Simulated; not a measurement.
# TlBr (Fm-3m): from the cell to its phonons

Aim: the vibrations of TlBr (Fm-3m), their spectra, and whether the structure is stable.

Program: an electronic-structure code. Level of theory: DFT LDA, scalar-relativistic, plane waves, PAW; PAW set soft_1. Results are calculated unless marked as measured.

### 1. Starting point

It takes space group Fm-3m (No. 225, cubic). The conventional cell has a = 6.684 Å, b = 6.684 Å, c = 6.684 Å, α = 90.00°, β = 90.00°, γ = 90.00°. Nearest to Tl lie 6 Br at 3.34 Å. Br has 6 Tl at 3.34 Å nearest. Farther neighbours and most contacts between anions are not listed.

### 2. Bringing the structure to rest

Harmonic phonons are second derivatives at a point where the forces vanish, and they are wanted at zero stress, so atoms and cell are relaxed first.

File input.yaml:

```yaml
crystal:
  lattice:
    - [0.0, 3.3420417635, 3.3420417635]
    - [3.3420417635, 0.0, 3.3420417635]
    - [3.3420417635, 3.3420417635, 0.0]
  atoms:
    - { symbol: Tl, position: [0.0, 0.0, 0.0] }
    - { symbol: Br, position: [0.5, 0.5, 0.5] }
kpoints:
  mp_grid: { grid: [8, 8, 8] }
hamiltonian:
  xc: lda
  pseudopotentials: { kind: paw, paw: { folder: soft_1 }, xc_functional: pbe }
scf:
  occupations: { method: gaussian, width: 0.02 }
output:
  forces: true
  stress: true
  eigenvalues: true
relax:
  adjacent_minimum: "off"
  f_tol: 0.005
  max_steps: 80
  cell: { stress_tol: 0.05 }
```

Launch:

```sh
dft run input.yaml --threads 4 --pin off --max-ram 10240MiB --backend cpu --events-out ev --progress --plain --runs-dir out
```

Numbers of over 12 decimals in the logs are rounded to 6 here.

The log of the run:

```text
Engine: dft, x86_64-unknown-linux-gnu
Pseudopotentials: kind: paw
Pseudopotential: Tl, paw, valence charge 13, recommended cutoff 420 eV (normal), soft_1/Tl.paw
Pseudopotential: Br, paw, valence charge 7, recommended cutoff 420 eV (normal), soft_1/Br.paw
Functional definition: SPW92
  exchange = slater_x
  correlation = pw_c
Crystal: 2 atoms, lattice volume = 74.656 Å³
Basis set: ecut = 420 eV, 1459 PW (Γ)
Bands: 14, of which v1, the nominal top of the filled ones, is band 10 counted from 1 (9 counted from 0)
Symmetry: 48 space group operations
Space group: Fm-3m (ITA 225), of the structure as read, at distance tolerance 4.2e-5 Å
k-points: 29 of 512
Non-local potential: Tl, projectors of the file, l = 0: 2, l = 1: 2, l = 2: 2, l = 3: 1
Non-local potential: Br, projectors of the file, l = 0: 2, l = 1: 2, l = 2: 2
PAW form: soft (Blöchl's): semilocal exchange-correlation on the pseudo side does not see the compensation charge
PAW frozen core: Tl, regenerated for the run's functional, and the local potential with it (the file was generated under x = pbe(κ = 0.804, μ = 0.219515), c = pbe(β = 0.066725))
PAW frozen core: Br, regenerated for the run's functional, and the local potential with it (the file was generated under x = pbe(κ = 0.804, μ = 0.219515), c = pbe(β = 0.066725))
PAW one-centre angular grid: Tl, 590 points (default); XC on 64 Gauss nodes
PAW one-centre angular grid: Br, 110 points (default); XC on 64 Gauss nodes
Initial density: superposition of atomic densities (chi_scale 0.1, normalization cell, long waves kept (reshape's long-wave potential 0.00 eV rms))
Initial wavefunctions: pseudopotential atomic-orbital guess
Functional: x = slater, c = lda
SCF iter   1: F=—  HF=-13843.861404 eV  |F-HF|=—  |Δ(HF+E_count)|=         —  Δρ=2.70e-2  dr2=1.12e0  ethr=3.10e-3  ⟨swp⟩=6.2  Hψ=2154  notcnv=0
preconditioner: auto → none  [insulator: Δε(μ)=1.537 eV  Ē_g=12.995 eV  σ=0.020 eV  W_gap=1.00  n_scr=14 (ndim 8)  ℏωp=19.2 eV  f_vac=0.010  D(μ)=0.00/eV (n_scr^D=0)  ε∞_Penn≈3.2]
SCF iter   2: F=—  HF=-13843.480425 eV  |F-HF|=—  |Δ(HF+E_count)|=   3.81e-1  Δρ=1.02e-2  dr2=1.18e-1  ethr=3.10e-3  ⟨swp⟩=3.0  Hψ=1126  notcnv=0
SCF iter   3: F=—  HF=-13843.440650 eV  |F-HF|=—  |Δ(HF+E_count)|=   3.98e-2  Δρ=3.39e-3  dr2=6.30e-3  ethr=5.92e-4  ⟨swp⟩=2.3  Hψ=886  notcnv=0
SCF iter   4: F=—  HF=-13843.439338 eV  |F-HF|=—  |Δ(HF+E_count)|=   1.31e-3  Δρ=5.86e-4  dr2=2.46e-4  ethr=3.15e-5  ⟨swp⟩=2.1  Hψ=540  notcnv=0
SCF iter   5: F=—  HF=-13843.439328 eV  |F-HF|=—  |Δ(HF+E_count)|=   1.01e-5  Δρ=7.19e-5  dr2=3.55e-6  ethr=1.23e-6  ⟨swp⟩=2.6  Hψ=678  notcnv=0
SCF iter   6: F=—  HF=-13843.439323 eV  |F-HF|=—  |Δ(HF+E_count)|=   5.33e-6  Δρ=1.58e-5  dr2=3.30e-7  ethr=1.78e-8  ⟨swp⟩=2.0  Hψ=696  notcnv=0
SCF iter   7: F=-13843.439323 eV  HF=-13843.439323 eV  |F-HF|=2.42e-9  |Δ(HF+E_count)|=   9.82e-8  Δρ=1.65e-6  dr2=2.81e-9  ethr=5.00e-10  ⟨swp⟩=4.8  Hψ=1749  notcnv=0
SCF 1 converged in 7 iterations: F = -13843.439323 eV  dr2 = 2.81e-9
  greatest PAW one-centre occupation: 0.967 electrons in one spin orbital (limit 2), on the Tl atom at site 0 (counted from 0), in its partial waves of l = 2
relax step   1: F+E_penalty+E_count = -13843.43932294 eV  Δ(F+E_penalty+E_count) = +0.000e0 eV  max|allowed force component| = 8.661e-30 eV/Å  Δτ_max = 0.0000 Å  P = -2.347 GPa  Ω = 74.656 Å³  (7 SCF iters, dr2 threshold 1.00e-7 eV, accepted)
Crystal: 2 atoms, lattice volume = 69.368 Å³
Basis set: ecut = 420 eV, 1363 PW (Γ)
Initial density: handed on by an earlier stage of this run
Initial wavefunctions: those handed on with the density
iter 1 solved again at ethr=4.75e-5 eV; its pass at ethr=3.10e-3 eV (dr2=9.50e-3 eV) is discarded
SCF iter   1: F=—  HF=-13843.501856 eV  |F-HF|=—  |Δ(HF+E_count)|=         —  Δρ=2.19e-3  dr2=9.17e-3  ethr=4.75e-5  ⟨swp⟩=1.0  Hψ=2840  notcnv=0
preconditioner: auto → none  [insulator: Δε(μ)=1.656 eV  Ē_g=12.685 eV  σ=0.020 eV  W_gap=1.00  n_scr=14 (ndim 8)  ℏωp=19.9 eV  f_vac=0.034  D(μ)=0.00/eV (n_scr^D=0)  ε∞_Penn≈3.5]
SCF iter   2: F=—  HF=-13843.498653 eV  |F-HF|=—  |Δ(HF+E_count)|=   3.20e-3  Δρ=1.30e-3  dr2=1.16e-3  ethr=4.58e-5  ⟨swp⟩=3.8  Hψ=853  notcnv=0
SCF iter   3: F=—  HF=-13843.498305 eV  |F-HF|=—  |Δ(HF+E_count)|=   3.48e-4  Δρ=4.30e-4  dr2=1.41e-4  ethr=5.80e-6  ⟨swp⟩=2.3  Hψ=713  notcnv=0
SCF iter   4: F=—  HF=-13843.498264 eV  |F-HF|=—  |Δ(HF+E_count)|=   4.09e-5  Δρ=6.97e-5  dr2=4.12e-6  ethr=7.07e-7  ⟨swp⟩=2.0  Hψ=477  notcnv=0
SCF iter   5: F=-13843.498263 eV  HF=-13843.498264 eV  |F-HF|=4.79e-8  |Δ(HF+E_count)|=   7.41e-7  Δρ=1.37e-5  dr2=1.12e-7  ethr=1.00e-9  ⟨swp⟩=3.6  Hψ=1793  notcnv=0
SCF 2 converged in 5 iterations: F = -13843.498263 eV  dr2 = 1.12e-7
relax step   2: F+E_penalty+E_count = -13843.49826348 eV  Δ(F+E_penalty+E_count) = -5.894e-2 eV  max|allowed force component| = 3.451e-30 eV/Å  Δτ_max = 0.0000 Å  P = -1.101 GPa  Ω = 69.368 Å³  energy of the carried Pulay correction = +3.601e-4 eV  (5 SCF iters, dr2 threshold 2.00e-7 eV, accepted)
Crystal: 2 atoms, lattice volume = 65.288 Å³
Basis set: ecut = 420 eV, 1243 PW (Γ)
iter 1 solved again at ethr=2.94e-5 eV; its pass at ethr=3.10e-3 eV (dr2=5.88e-3 eV) is discarded
SCF iter   1: F=—  HF=-13843.511212 eV  |F-HF|=—  |Δ(HF+E_count)|=         —  Δρ=1.82e-3  dr2=5.67e-3  ethr=2.94e-5  ⟨swp⟩=1.1  Hψ=2854  notcnv=0
preconditioner: auto → none  [insulator: Δε(μ)=1.413 eV  Ē_g=12.842 eV  σ=0.020 eV  W_gap=1.00  n_scr=14 (ndim 8)  ℏωp=20.6 eV  f_vac=0.027  D(μ)=0.00/eV (n_scr^D=0)  ε∞_Penn≈3.6]
SCF iter   2: F=—  HF=-13843.509219 eV  |F-HF|=—  |Δ(HF+E_count)|=   1.99e-3  Δρ=1.08e-3  dr2=7.05e-4  ethr=2.84e-5  ⟨swp⟩=3.4  Hψ=826  notcnv=0
SCF iter   3: F=—  HF=-13843.509012 eV  |F-HF|=—  |Δ(HF+E_count)|=   2.06e-4  Δρ=3.59e-4  dr2=9.26e-5  ethr=3.53e-6  ⟨swp⟩=2.7  Hψ=695  notcnv=0
SCF iter   4: F=—  HF=-13843.508986 eV  |F-HF|=—  |Δ(HF+E_count)|=   2.60e-5  Δρ=8.19e-5  dr2=5.07e-6  ethr=4.63e-7  ⟨swp⟩=1.6  Hψ=457  notcnv=0
SCF iter   5: F=-13843.508985 eV  HF=-13843.508985 eV  |F-HF|=5.91e-8  |Δ(HF+E_count)|=   1.19e-6  Δρ=1.51e-5  dr2=1.25e-7  ethr=1.00e-9  ⟨swp⟩=3.2  Hψ=1757  notcnv=0
SCF 3 converged in 5 iterations: F = -13843.508985 eV  dr2 = 1.25e-7
relax step   3: F+E_penalty+E_count = -13843.50898506 eV  Δ(F+E_penalty+E_count) = -1.072e-2 eV  max|allowed force component| = 1.998e-29 eV/Å  Δτ_max = 0.0000 Å  P = +0.372 GPa  Ω = 65.288 Å³  energy of the carried Pulay correction = +6.567e-4 eV  (5 SCF iters, dr2 threshold 2.00e-7 eV, accepted)
[...]
relax step   4: F+E_penalty+E_count = -13843.50993268 eV  Δ(F+E_penalty+E_count) = -9.476e-4 eV  max|allowed force component| = 3.632e-30 eV/Å  Δτ_max = 0.0000 Å  P = -0.034 GPa  Ω = 66.272 Å³  energy of the carried Pulay correction = +5.836e-4 eV  (5 SCF iters, dr2 threshold 2.00e-7 eV, accepted)
Initial wavefunctions: pseudopotential atomic-orbital guess (no wavefunctions were taken with the density)
iter 1 solved again at ethr=2.25e-7 eV; its pass at ethr=3.10e-3 eV (dr2=4.50e-5 eV) is discarded
SCF iter   1: F=—  HF=-13843.509407 eV  |F-HF|=—  |Δ(HF+E_count)|=         —  Δρ=7.88e-5  dr2=5.24e-7  ethr=2.25e-7  ⟨swp⟩=3.0  Hψ=3475  notcnv=0
preconditioner: auto → none  [insulator: Δε(μ)=1.501 eV  Ē_g=12.780 eV  σ=0.020 eV  W_gap=1.00  n_scr=14 (ndim 8)  ℏωp=20.4 eV  f_vac=0.032  D(μ)=0.00/eV (n_scr^D=0)  ε∞_Penn≈3.5]
SCF iter   2: F=—  HF=-13843.509407 eV  |F-HF|=—  |Δ(HF+E_count)|=   2.68e-7  Δρ=3.88e-5  dr2=1.15e-7  ethr=2.62e-9  ⟨swp⟩=2.4  Hψ=671  notcnv=0
SCF iter   3: F=—  HF=-13843.509407 eV  |F-HF|=—  |Δ(HF+E_count)|=   1.27e-7  Δρ=5.09e-6  dr2=8.50e-9  ethr=5.77e-10  ⟨swp⟩=2.1  Hψ=700  notcnv=0
SCF iter   4: F=—  HF=-13843.509407 eV  |F-HF|=—  |Δ(HF+E_count)|=   1.71e-9  Δρ=6.72e-7  dr2=2.41e-10  ethr=4.25e-11  ⟨swp⟩=2.0  Hψ=661  notcnv=0
SCF iter   5: F=-13843.509407 eV  HF=-13843.509407 eV  |F-HF|=0.00e0  |Δ(HF+E_count)|=  7.46e-11  Δρ=2.79e-7  dr2=1.33e-11  ethr=1.00e-12  ⟨swp⟩=5.9  Hψ=1774  notcnv=0
SCF 5 converged in 5 iterations: F = -13843.509407 eV  dr2 = 1.33e-11
relax step   5: F+E_penalty+E_count = -13843.50940733 eV  Δ(F+E_penalty+E_count) = +5.253e-4 eV  max|allowed force component| = 3.164e-30 eV/Å  Δτ_max = 0.0000 Å  P = -0.036 GPa  Ω = 66.272 Å³  stress off target by 3.65e-2 GPa  SCF on the basis re-selected at this cell (its energy is not comparable with the rows above)  (5 SCF iters)
basis re-selected at this cell: Δ(F+E_penalty+E_count) = +5.253e-4 eV, ΔP = -0.002 GPa vs the last step (what re-selecting the basis moved, of the pressure what is left beyond the Pulay correction that the steps carried, after the strain that the cell walked since its last selection, with what the two solves' SCF thresholds leave and, on support functions, any second-order correction that the steps lacked; it is no m [...]
SCF converged after 5 iterations
Free energy (F): -13843.509407 eV
Harris-Foulkes:  -13843.509407 eV  (|F-HF|=0.00e0)
Internal energy: -13843.509407 eV  (E = F + TS)
E sigma→0 (E₀):  -13843.509407 eV
Fermi energy:    5.719539 eV
--- Per-component energies (eV) ---
  E_band       = -54.911290
  E_kinetic    = 397.876639
  E_local      = -1212.409723  (includes V_loc(G=0)·N_el)
  E_nonlocal   = 373.090325
  E_hartree    = 433.645639
  E_xc         = -380.419635
  E_vxc        = -234.739969  (∫ρ·V_xc dr)
  E_paw        = -12112.840491  (= ΣΔE_a)
  E_vpaw       = -246.019764  (= ΣTr[D̂ρ^β])
  E_aug_tail   = -0.000039  (compensation charges beyond the density's cutoff)
  E_ewald      = -1342.517194
  E_core_change = 0.065070  (= ΣΔE_core)
  E_smearing   = -0.000000  (= −TS)
  E_closure    = 0.000000  (closes the sum)
  Σ components = -13843.509407   (vs F -13843.509407, Δ=0.00e0)
--- Forces (eV/Å), atoms counted from 1 ---
  atom   1  Tl    -0.00000000     0.00000000    -0.00000000
  atom   2  Br     0.00000000    -0.00000000    -0.00000000
  max |Σ_I F_I| component: 6.29e-30 eV/Å
--- Stress (GPa, compression-positive) ---
       -0.036478      -0.000000      -0.000000
       -0.000000      -0.036478      -0.000000
       -0.000000      -0.000000      -0.036478
  P = ⅓ Tr σ = -0.0365 GPa (-0.365 kbar)
--- Band table (eV; the first three rows and the last of 29) ---
  k-point 0: bands = [... 6 lower, 0.3433, 2.7738, 2.7738, 2.7738, 11.1619, 11.1619, 11.1619, 12.6850]
  k-point 1: bands = [... 6 lower, 0.0583, 2.8053, 2.8053, 3.1219, 9.9242, 10.5641, 10.5641, 12.5101]
  k-point 2: bands = [... 6 lower, -0.4610, 2.8863, 2.8863, 3.8316, 8.3102, 9.6212, 9.6212, 12.5038]
  k-point 28: bands = [... 6 lower, -0.0533, 1.5645, 1.5645, 3.8653, 8.4726, 9.8046, 9.8046, 13.7382]
--- Relaxed structure (4 steps of the walk, 4 accepted, 1 SCFs on fresh bases) ---
  F+E_penalty+E_count = -13843.50940733 eV   max|allowed force component| = 3.164e-30 eV/Å   (the final SCF, on the basis selected at the relaxed cell)
  cell:  # Å, volume = 66.2724 Å³
    - [0, 3.211941, 3.211941]
    - [3.211941, 0, 3.211941]
    - [3.211941, 3.211941, 0]
  atoms:
    - { symbol: Tl, position: [0, 0, 0] }
    - { symbol: Br, position: [0.5, 0.5, 0.5] }
```

The job ended after 1.2 s (4 threads of AMD EPYC 9R45, shared host; peak memory 0.42 GiB).

Step by step:

```tsv
step	energy less that of the first step (eV)	largest force component (eV/Å)	pressure (GPa)	volume (Å³)
1	0.0000	0.0000	-2.35	74.66
2	-0.0589	0.0000	-1.10	69.37
3	-0.0697	0.0000	0.37	65.29
4	-0.0706	0.0000	-0.03	66.27
5*	-0.0701	0.0000	-0.04	66.27
```

Relaxation steps marked * repeat the geometry before them on a plane-wave basis chosen anew for their cell, so energy and pressure can jump there.

Forces are held to the 48 operations that the run works with; a distortion that breaks them can't arise in this run.

```tsv
conventional cell, symmetrised	before	after	change
a (Å)	6.684	6.424	-3.9 %
b (Å)	6.684	6.424	-3.9 %
c (Å)	6.684	6.424	-3.9 %
volume (Å³/atom)	37.33	33.14	-11.2 %
```

The relaxed structure:

```xyz
2
Lattice="0.0000 3.2119 3.2119 3.2119 0.0000 3.2119 3.2119 3.2119 0.0000" Properties=species:S:1:pos:R:3 pbc="T T T"
Tl    0.0000    0.0000    0.0000
Br    3.2119    3.2119    3.2119
```

This step gave:

```
pressure           : -0.03648 GPa
gap on the k-mesh  : 1.501 eV
volume per atom    : 33.14 Å³
direct gap on mesh : 1.501 eV
```

In this step the volume went from 37.33 to 33.14 Å³/atom.

### 3. Bringing the structure to rest

The relaxation is repeated from its end on the same settings, as a check that it has come to rest.

input.yaml: that of step 2 with these lines changed.

```diff
@@ -2,5 +2,5 @@
   lattice:
-    - [0.0, 3.3420417635, 3.3420417635]
-    - [3.3420417635, 0.0, 3.3420417635]
-    - [3.3420417635, 3.3420417635, 0.0]
+    - [0.0, 3.2119414174, 3.2119414174]
+    - [3.2119414174, 0.0, 3.2119414174]
+    - [3.2119414174, 3.2119414174, 0.0]
   atoms:
```

The log of the run:

```text
[...]
Crystal: 2 atoms, lattice volume = 66.272 Å³
Basis set: ecut = 420 eV, 1291 PW (Γ)
Bands: 14, of which v1, the nominal top of the filled ones, is band 10 counted from 1 (9 counted from 0)
Symmetry: 48 space group operations
[...]
k-points: 29 of 512
[...]
k-point 28: bands = [... 6 lower, -0.0533, 1.5645, 1.5645, 3.8653, 8.4726, 9.8046, 9.8046, 13.7382]
--- Relaxed structure (1 steps of the walk, 1 accepted, 1 SCFs on fresh bases) ---
[...]
cell:  # Å, volume = 66.2724 Å³
    - [0.0, 3.2119414174, 3.2119414174]
    - [3.2119414174, 0.0, 3.2119414174]
    - [3.2119414174, 3.2119414174, 0.0]
  atoms:
    - { symbol: Tl, position: [0.0, 0.0, 0.0] }
    - { symbol: Br, position: [0.500000, 0.500000, 0.500000] }
[key lines of the parts left out:]
SCF converged after 4 iterations
Free energy (F): -13843.509407 eV
Fermi energy:    5.719539 eV
P = ⅓ Tr σ = -0.0365 GPa (-0.365 kbar)
```

It took 0.52 s on 4 threads; peak memory 0.4 GiB; 1.5 s of CPU time.

Little changed from the start: no atom moved by 0.005 Å and no cell edge by 0.1 %.

In this step the volume went from 33.14 to 33.14 Å³/atom.

### 4. Tight relaxation

Phonons need a cell at rest on their own settings, so the relaxation is repeated with tight tolerances on forces and stress, using the mesh and the filling of the phonon run that follows.

input.yaml: that of step 3 with these lines changed.

```diff
@@ -14,3 +14,3 @@
 scf:
-  occupations: { method: gaussian, width: 0.02 }
+  occupations: { method: fixed }
 output:
@@ -21,4 +21,4 @@
   adjacent_minimum: "off"
-  f_tol: 0.005
-  max_steps: 80
-  cell: { stress_tol: 0.05 }
+  f_tol: 0.001
+  max_steps: 60
+  cell: { stress_tol: 0.01 }
```

The log of the run:

```text
[...]
Crystal: 2 atoms, lattice volume = 66.272 Å³
Basis set: ecut = 420 eV, 1291 PW (Γ)
Bands: 14, of which v1, the nominal top of the filled ones, is band 10 counted from 1 (9 counted from 0)
Symmetry: 48 space group operations
[...]
k-points: 29 of 512
[...]
k-point 28: bands = [... 6 lower, -0.0435, 1.5718, 1.5718, 3.8781, 8.4858, 9.8193, 9.8193, 13.7535]
--- Relaxed structure (2 steps of the walk, 2 accepted, 1 SCFs on fresh bases) ---
[...]
cell:  # Å, volume = 66.2006 Å³
    - [0, 3.210781, 3.210781]
    - [3.210781, 0, 3.210781]
    - [3.210781, 3.210781, 0]
  atoms:
    - { symbol: Tl, position: [0, 0, 0] }
    - { symbol: Br, position: [0.5, 0.5, 0.5] }
[key lines of the parts left out:]
SCF converged after 5 iterations
Free energy (F): -13843.509416 eV
Fermi energy:    4.984525 eV
P = ⅓ Tr σ = -0.0080 GPa (-0.080 kbar)
```

It took 0.66 s on 4 threads; peak memory 0.4 GiB; 2 s of CPU time.

Little changed from the start: no atom moved by 0.005 Å and no cell edge by 0.1 %.

Numbers from this step:

```yaml
pressure: -0.008021 GPa
gap_on_the_k_mesh: 1.497 eV
volume_per_atom: 33.10 Å³
direct_gap_on_mesh: 1.497 eV
```

The forces vanish by symmetry and the pressure is -0.008 GPa, within the tolerances set. The cell now holds 33.10 Å³/atom.

(Continued in part 2 of 3.)

[Logs are printed without paths, hosts, clocks, repeated set-up lines and the standing remarks that a program may print on its own settings, such as how far it seeks lower states.]

[Hosts, paths, dates, database ids (printed as entryN), source tags and the programs' standing remarks are cut or masked in the printed files.]
